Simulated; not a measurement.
All by the program, LDA, independent particles, without spin-orbit coupling, without spin polarisation; meshes and broadenings differ.

Order these by electronic dielectric constant ε∞ (mean of the axes), highest first.
A. MgI2 (P-3m1), 34.0 Å³ an atom
B. LiCl (Fm-3m), 16.9 Å³ an atom
C. AgBr (Fm-3m), 23.6 Å³ an atom
D. Mg2Ge (Fm-3m), 21.6 Å³ an atom

D (18.54), C (6.94), A (5.20), B (3.39).

For reference: Mg2Ge, least direct gap 0.91 eV, ε∞ = 18.54 along the first axis, strongest peak along the first axis at 2.65 eV; MgI2, least direct gap 3.37 eV, ε∞ = 5.23 along the first axis, strongest peak along the first axis at 6.99 eV; LiCl, least direct gap 5.99 eV, ε∞ = 3.39 along the first axis, strongest peak along the first axis at 9.62 eV; AgBr, least direct gap 2.31 eV, ε∞ = 6.94 along the first axis, strongest peak along the first axis at 4.30 eV.

Measured cost of this study's runs, whether or not they are used above (cutoff 420 eV), on shared hosts:

| run | level | formula | atoms | k-mesh | dense mesh | hardware | wall time |
| --- | --- | --- | --- | --- | --- | --- | --- |
| SCF and bands | PBE | Mg2Ge | 3 | 6×6×6 | – | 2 threads of Intel Xeon 6975P-C (Granite Rapids) | 1.2 s |
| SCF and optical response | LDA | Mg2Ge | 3 | 8×8×8 | 11×11×11 | 2 threads of Intel Xeon 6975P-C (Granite Rapids) | 19 s |
| SCF and bands | PBE | MgI2 | 3 | 6×6×4 | – | 4 threads of Arm Neoverse V1 | 2.1 s |
| SCF and optical response | LDA | MgI2 | 3 | 6×6×4 | 9×9×4 | 4 threads of Arm Neoverse V1 | 39 s |
| SCF and bands | PBE | LiCl | 2 | 8×8×8 | – | 4 threads of Intel Xeon Platinum 8488C (Sapphire Rapids) | 0.45 s |
| SCF and optical response | LDA | LiCl | 2 | 8×8×8 | 10×10×10 | 4 threads of Intel Xeon Platinum 8488C (Sapphire Rapids) | 2.7 s |
| SCF and bands | PBE | AgBr | 2 | 7×7×7 | – | 4 threads of Intel Xeon Platinum 8375C at 2.90GHz (Ice Lake) | 1.9 s |
| SCF and optical response | LDA | AgBr | 2 | 7×7×7 | 8×8×8 | 4 threads of Intel Xeon Platinum 8375C at 2.90GHz (Ice Lake) | 4.3 s |
